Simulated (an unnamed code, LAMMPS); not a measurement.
# Elastic response of a frame of amorphous poly(vinyl chloride) (as short chains C18Cl8H30) from 500 K (112 atoms)

Aim: relax a frame of amorphous poly(vinyl chloride) (as short chains C18Cl8H30) from 500 K (112 atoms), then change its volume and shape to read moduli from the stress.

Method: Kohn-Sham DFT, PBE+D3(BJ), PAW (set soft_2), plane waves, in the unnamed code.

## (1) Starting point

The cell holds 112 atoms: 36 C, 16 Cl and 60 H. Its edges and angles: a = 11.233 Å, b = 11.233 Å, c = 11.233 Å, α = 90.0°, β = 90.0°, γ = 90.0°. 2 poly(vinyl chloride) chains of 8 units with methyl end groups placed at random, at 1.24 g/cm³; overlaps pushed apart, then 20 ps at 800 K with MMFF94 bonds, angles, torsions, charges and radii (Halgren, J. Comput. Chem. 17, 490 (1996)) in harmonic and 12-6 forms. Snapshot after 30 ps at 500 K and fixed volume.

What the set-up can't give: The network of contacts between molecules at the start is that of the classical potential that made the cell, and needn't be the one that DFT or experiment would give. Only the Γ point is sampled.

## (2) Single point at the start

A single point comes first, to see the forces before anything moves.

The input, input.yaml:

```yaml
crystal:
  lattice:
    - [11.2328, 0.0, 0.0]
    - [0.0, 11.2328, 0.0]
    - [0.0, 0.0, 11.2328]
  atoms:
    - { symbol: C, position: [0.99898, 0.19185, 0.27766] }
    - { symbol: C, position: [0.04589, 0.24879, 0.16685] }
    - { symbol: C, position: [0.95437, 0.33361, 0.1181] }
    - { symbol: Cl, position: [0.89449, 0.43908, 0.22262] }
    - { symbol: C, position: [0.97898, 0.38649, 0.99793] }
    - { symbol: C, position: [0.87483, 0.46107, 0.94627] }
    - { symbol: Cl, position: [0.92337, 0.61052, 0.9307] }
    - { symbol: C, position: [0.81922, 0.41759, 0.82685] }
    - { symbol: C, position: [0.90146, 0.36802, 0.72445] }
    - { symbol: Cl, position: [0.01572, 0.47207, 0.68816] }
    - { symbol: C, position: [0.84424, 0.33943, 0.60823] }
    - { symbol: C, position: [0.73009, 0.26021, 0.61774] }
    - { symbol: Cl, position: [0.75272, 0.13591, 0.71807] }
    - { symbol: C, position: [0.69354, 0.22187, 0.49093] }
    - { symbol: C, position: [0.55488, 0.20436, 0.48192] }
    - { symbol: Cl, position: [0.48494, 0.12324, 0.598] }
    - { symbol: C, position: [0.51456, 0.12214, 0.37548] }
    - { symbol: C, position: [0.47221, 0.20683, 0.27964] }
    - { symbol: Cl, position: [0.32834, 0.26014, 0.32287] }
    - { symbol: C, position: [0.44283, 0.15079, 0.15666] }
    - { symbol: C, position: [0.4404, 0.24774, 0.06616] }
    - { symbol: Cl, position: [0.59376, 0.27993, 0.02875] }
    - { symbol: C, position: [0.36555, 0.20536, 0.96365] }
    - { symbol: C, position: [0.36335, 0.27535, 0.85656] }
    - { symbol: Cl, position: [0.25151, 0.23332, 0.75321] }
    - { symbol: C, position: [0.33655, 0.40688, 0.877] }
    - { symbol: H, position: [0.93654, 0.12696, 0.24367] }
    - { symbol: H, position: [0.07868, 0.16885, 0.33332] }
    - { symbol: H, position: [0.94794, 0.2503, 0.33899] }
    - { symbol: H, position: [0.13338, 0.28909, 0.17394] }
    - { symbol: H, position: [0.0706, 0.18047, 0.10688] }
    - { symbol: H, position: [0.87539, 0.27388, 0.09895] }
    - { symbol: H, position: [0.06512, 0.4413, 0.013] }
    - { symbol: H, position: [0.01392, 0.31992, 0.93691] }
    - { symbol: H, position: [0.80392, 0.46256, 0.00911] }
    - { symbol: H, position: [0.75534, 0.35081, 0.84635] }
    - { symbol: H, position: [0.76142, 0.48405, 0.78935] }
    - { symbol: H, position: [0.94118, 0.28675, 0.75004] }
    - { symbol: H, position: [0.80762, 0.41306, 0.55118] }
    - { symbol: H, position: [0.92167, 0.29783, 0.55456] }
    - { symbol: H, position: [0.66116, 0.31976, 0.6585] }
    - { symbol: H, position: [0.70539, 0.29672, 0.43153] }
    - { symbol: H, position: [0.74332, 0.13891, 0.46755] }
    - { symbol: H, position: [0.51866, 0.29193, 0.47561] }
    - { symbol: H, position: [0.59489, 0.09107, 0.33377] }
    - { symbol: H, position: [0.44343, 0.05605, 0.39327] }
    - { symbol: H, position: [0.51743, 0.29751, 0.27198] }
    - { symbol: H, position: [0.51565, 0.09035, 0.1444] }
    - { symbol: H, position: [0.36318, 0.09506, 0.15748] }
    - { symbol: H, position: [0.40506, 0.33512, 0.09889] }
    - { symbol: H, position: [0.3984, 0.11488, 0.93677] }
    - { symbol: H, position: [0.27017, 0.18213, 0.99873] }
    - { symbol: H, position: [0.44534, 0.25958, 0.80831] }
    - { symbol: H, position: [0.32221, 0.45317, 0.79054] }
    - { symbol: H, position: [0.40075, 0.45032, 0.939] }
    - { symbol: H, position: [0.2521, 0.41645, 0.92612] }
    - { symbol: C, position: [0.93062, 0.84483, 0.21494] }
    - { symbol: C, position: [0.02838, 0.9021, 0.14417] }
    - { symbol: C, position: [0.1528, 0.87179, 0.19312] }
    - { symbol: Cl, position: [0.17688, 0.94344, 0.33686] }
    - { symbol: C, position: [0.17268, 0.74292, 0.19776] }
    - { symbol: C, position: [0.29915, 0.69956, 0.22851] }
    - { symbol: Cl, position: [0.30614, 0.54455, 0.21237] }
    - { symbol: C, position: [0.3977, 0.75287, 0.15171] }
    - { symbol: C, position: [0.52595, 0.71142, 0.16975] }
    - { symbol: Cl, position: [0.60029, 0.80864, 0.27009] }
    - { symbol: C, position: [0.59498, 0.70627, 0.05237] }
    - { symbol: C, position: [0.59372, 0.80648, 0.96263] }
    - { symbol: Cl, position: [0.64891, 0.93746, 0.02991] }
    - { symbol: C, position: [0.66794, 0.77362, 0.85286] }
    - { symbol: C, position: [0.62384, 0.82755, 0.74213] }
    - { symbol: Cl, position: [0.71832, 0.7751, 0.61692] }
    - { symbol: C, position: [0.49062, 0.81922, 0.7141] }
    - { symbol: C, position: [0.42437, 0.70437, 0.7402] }
    - { symbol: Cl, position: [0.50465, 0.57768, 0.66928] }
    - { symbol: C, position: [0.29665, 0.71393, 0.68778] }
    - { symbol: C, position: [0.22321, 0.81785, 0.73343] }
    - { symbol: Cl, position: [0.23684, 0.8218, 0.88836] }
    [... 28 atom lines left out ...]
    - { symbol: H, position: [0.0403, 0.72428, 0.75234] }
    - { symbol: H, position: [0.09233, 0.76011, 0.60849] }
    - { symbol: H, position: [0.91912, 0.85376, 0.66193] }
    - { symbol: H, position: [0.03914, 0.08938, 0.66795] }
    - { symbol: H, position: [0.97982, 0.02104, 0.53531] }
    - { symbol: H, position: [0.12314, 0.00777, 0.5677] }
kpoints:
  mp_grid: { grid: [1, 1, 1] }
hamiltonian:
  xc: pbe
  dispersion: d3bj
scf:
  occupations: { method: fermi_dirac, width: 0.05 }
output:
  forces: true
```

The run is started by

```bash
$ dft run input.yaml --threads 4 --pin off --max-ram 8192MiB --backend cpu --events-out ev --progress --plain --runs-dir out
```

Output:

```text
[...]
Pseudopotentials: kind: paw
Pseudopotential: C, paw, valence charge 4, recommended cutoff 420 eV (normal), C.paw
Pseudopotential: Cl, paw, valence charge 7, recommended cutoff 420 eV (normal), Cl.paw
Pseudopotential: H, paw, valence charge 1, recommended cutoff 420 eV (normal), H.paw
[... 5 lines on functional and potentials left out ...]
Crystal: 112 atoms, lattice volume = 1417.307 Å³
Basis set: ecut = 420 eV, 27633 PW (Γ), exchange–correlation on 160×160×160 points (8 copies of the dense FFT grid, shifted against one another)
Bands: 270, of which v1, the nominal top of the filled ones, is band 158 counted from 1 (157 counted from 0)
Symmetry: 1 space group operations
Space group: P1 (ITA 1), of the structure as read, at distance tolerance 1.1e-4 Å
k-points: 1
[... 7 lines on functional and potentials left out ...]
Initial density: superposition of atomic densities (neutral atoms: chi_scale 0, normalization atom), corrected by the library's trained network
Initial wavefunctions: pseudopotential atomic-orbital guess
[...]
SCF iter   1: F=—  HF=-27280.338168 eV  |F-HF|=—  |Δ(HF+E_count)|=         —  Δρ=3.61e-3  dr2=2.94e-1  ethr=1.77e-3  ⟨swp⟩=6.0  Hψ=1214  notcnv=0  defer=36
preconditioner: auto → Resta (q_TF=auto, 2.125 Å⁻¹)  ε∞=2.5  [insulator: Δε(μ)=4.893 eV  Ē_g=14.556 eV  σ=0.050 eV  W_gap=1.00  n_scr=250 (ndim 8)  ℏωp=17.5 eV  f_vac=0.232  D(μ)=0.00/eV (n_scr^D=0)  ε∞_Penn≈2.5]
SCF iter   2: F=—  HF=-27280.292468 eV  |F-HF|=—  |Δ(HF+E_count)|=   4.57e-2  Δρ=1.70e-3  dr2=5.38e-2  ethr=9.29e-5  ⟨swp⟩=2.0  Hψ=379  notcnv=0  defer=108
SCF iter   3: F=—  HF=-27280.292504 eV  |F-HF|=—  |Δ(HF+E_count)|=   3.59e-5  Δρ=6.08e-4  dr2=9.78e-3  ethr=1.70e-5  ⟨swp⟩=2.0  Hψ=281  notcnv=0  defer=21
automatic band count: iteration 3 solves 183 bands in place of 270: the levels show a gap, and the empty bands left out lie too high to hold charge; the band table lists the bands solved (type scf.n_extra_bands for more)
SCF iter   4: F=—  HF=-27280.292391 eV  |F-HF|=—  |Δ(HF+E_count)|=   1.13e-4  Δρ=1.86e-4  dr2=9.81e-4  ethr=3.09e-6  ⟨swp⟩=2.0  Hψ=290  notcnv=0  defer=21
SCF iter   5: F=—  HF=-27280.292391 eV  |F-HF|=—  |Δ(HF+E_count)|=   6.91e-8  Δρ=8.06e-5  dr2=1.28e-4  ethr=3.10e-7  ⟨swp⟩=2.0  Hψ=311  notcnv=0  defer=21
SCF iter   6: F=—  HF=-27280.292361 eV  |F-HF|=—  |Δ(HF+E_count)|=   3.01e-5  Δρ=2.60e-5  dr2=1.15e-5  ethr=4.04e-8  ⟨swp⟩=2.0  Hψ=320  notcnv=0  defer=21
SCF iter   7: F=—  HF=-27280.290954 eV  |F-HF|=—  |Δ(HF+E_count)|=   1.41e-3  Δρ=7.17e-6  dr2=8.22e-7  ethr=3.63e-9  ⟨swp⟩=2.0  Hψ=341  notcnv=0  defer=21
SCF iter   8: F=—  HF=-27280.290954 eV  |F-HF|=—  |Δ(HF+E_count)|=   2.82e-7  Δρ=2.42e-6  dr2=1.15e-7  ethr=3.16e-11  ⟨swp⟩=5.0  Hψ=646  notcnv=0
SCF iter   9: F=-27280.290954 eV  HF=-27280.290954 eV  |F-HF|=8.93e-9  |Δ(HF+E_count)|=   9.80e-9  Δρ=8.40e-7  dr2=1.49e-8  ethr=3.16e-11  ⟨swp⟩=4.0  Hψ=610  notcnv=0
SCF 1 converged in 9 iterations: F = -27280.290954 eV  dr2 = 1.49e-8
[...]
SCF converged after 9 iterations
Free energy (F): -27280.290954 eV
Harris-Foulkes:  -27280.290954 eV  (|F-HF|=8.93e-9)
Internal energy: -27280.290954 eV  (E = F + TS)
E sigma→0 (E₀):  -27280.290954 eV
Fermi energy:    1.727356 eV
--- Per-component energies (eV) ---
[...]
Σ components = -27280.290954   (vs F -27280.290954, Δ=0.00e0)
--- Forces (eV/Å), atoms counted from 1 ---
  atom   1  C      0.90921530     0.65076263     1.51876820
  atom   2  C      0.26609962     1.93611328     0.81172251
  atom   3  C     -2.05669124    -2.16284925    -1.59011899
  atom   4  Cl     0.36574362     0.36195318     0.10679201
[...]
atom 112  H     -1.02453289    -0.97213077     1.27041186
  max |Σ_I F_I| component: 1.14e-4 eV/Å
```

The job ended after 3.7 s (4 threads of Intel Xeon 6975P-C (Granite Rapids), shared host; peak memory 1.5 GiB).

In the SCF lines HF is the Harris–Foulkes energy and dr2 the Hartree energy of the density residual, in eV; the loop may stop once dr2 is under the threshold and the program's other checks hold. Hψ counts applications of the Hamiltonian.

The r.m.s. force at the start is 0.99 eV/Å.

(Continued in part 2 of 4.)

[Logs are printed without paths, hosts, clocks, repeated set-up lines and the standing remarks that a program may print on its own settings, such as how far it seeks lower states.]

[Hosts, paths, dates, database ids (printed as entryN), source tags and the programs' standing remarks are cut or masked in the printed files.]

[The MMFF94 radii named for the starting cell were scaled by 0.96; in molecules described by MMFF94, hydrogen bound to N, O or S took a small fixed 12-6 site in their place.]
